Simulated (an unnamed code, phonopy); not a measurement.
## SiC (Moissanite 3C): pressure against volume, fitted and tested on a withheld row

System: SiC (Moissanite 3C), 1 Si and 1 C in the cell, space group F-43m. From the study “SiC (Moissanite 3C, F-43m): phonons against volume”.

Method: DFT PBE, scalar-relativistic, plane waves, PAW (unnamed code). Settings shared by all rows: cutoff 420 eV.

Results; the value marked ? is withheld:

```csv
volume (Å³/atom),pressure (GPa)
10.187,6.88
10.344,3.31
10.502,0.00
10.659,?
10.817,-5.93
11.027,-9.42
```

**Question.** What pressure should the row at volume = 10.659 Å³/atom hold? Fit a suitable law to the other rows.

**Law.** The bulk modulus is B = −dP/d ln V, and it changes with volume, so the pressure is fitted as a parabola in u = ln(V/10.659). In symbols, P = c0 + c1 u + c2 u², with pressure in GPa.

**Fit.** Least squares on 5 rows gives c0 = -3.0735, c1 = -200.861 and c2 = 413.45.

```csv
volume (Å³/atom),u,computed,fit,computed − fit
10.187,-0.045292,6.88,6.872,0.008
10.344,-0.029998,3.31,3.324,-0.014
10.502,-0.014839,0.00,-0.002,0.002
10.817,0.014714,-5.93,-5.940,0.010
11.027,0.033942,-9.42,-9.415,-0.005
```

At V = 10.659, where u = 0, the slope gives B = −dP/d ln V = 201 GPa. The fit crosses zero pressure at u = -0.0148, V = 10.5 Å³/atom.

**Prediction.** At volume = 10.659 Å³/atom, u = 0, so the law predicts -3.074 GPa. The computed value is -3.08 GPa, within one unit of its last digit of the prediction. The row lies between fitted rows, so this is an interpolation. The miss is of the size of the rounding of the printed values.

Wall times in the study that this comes from, which may hold more runs than are used here (unnamed code, PBE, SiC, 2 atoms, cutoff 420 eV), all on 2 threads of Arm Neoverse V2, shared host:

| run | k-mesh | q-mesh | runs | wall time |
| --- | --- | --- | --- | --- |
| SCF | 8×8×8 | – | 1 | 0.4 s |
| cell relaxation | 10×10×10 | – | 1 | 3.4 s |
| cell relaxation | 12×12×12 | – | 1 | 2.2 s |
| DFPT phonons | 12×12×12 | 4×4×4 | 6 | 91 to 94 s each |
| SCF | 12×12×12 | – | 5 | 0.7 to 0.98 s each |

[Logs are printed without paths, hosts, clocks, repeated set-up lines and the standing remarks that a program may print on its own settings, such as how far it seeks lower states.]

[Hosts, paths, dates, database ids (printed as entryN), source tags and the programs' standing remarks are cut or masked in the printed files.]

[A step with changed settings may run another functional than the one named; its input shows which.]
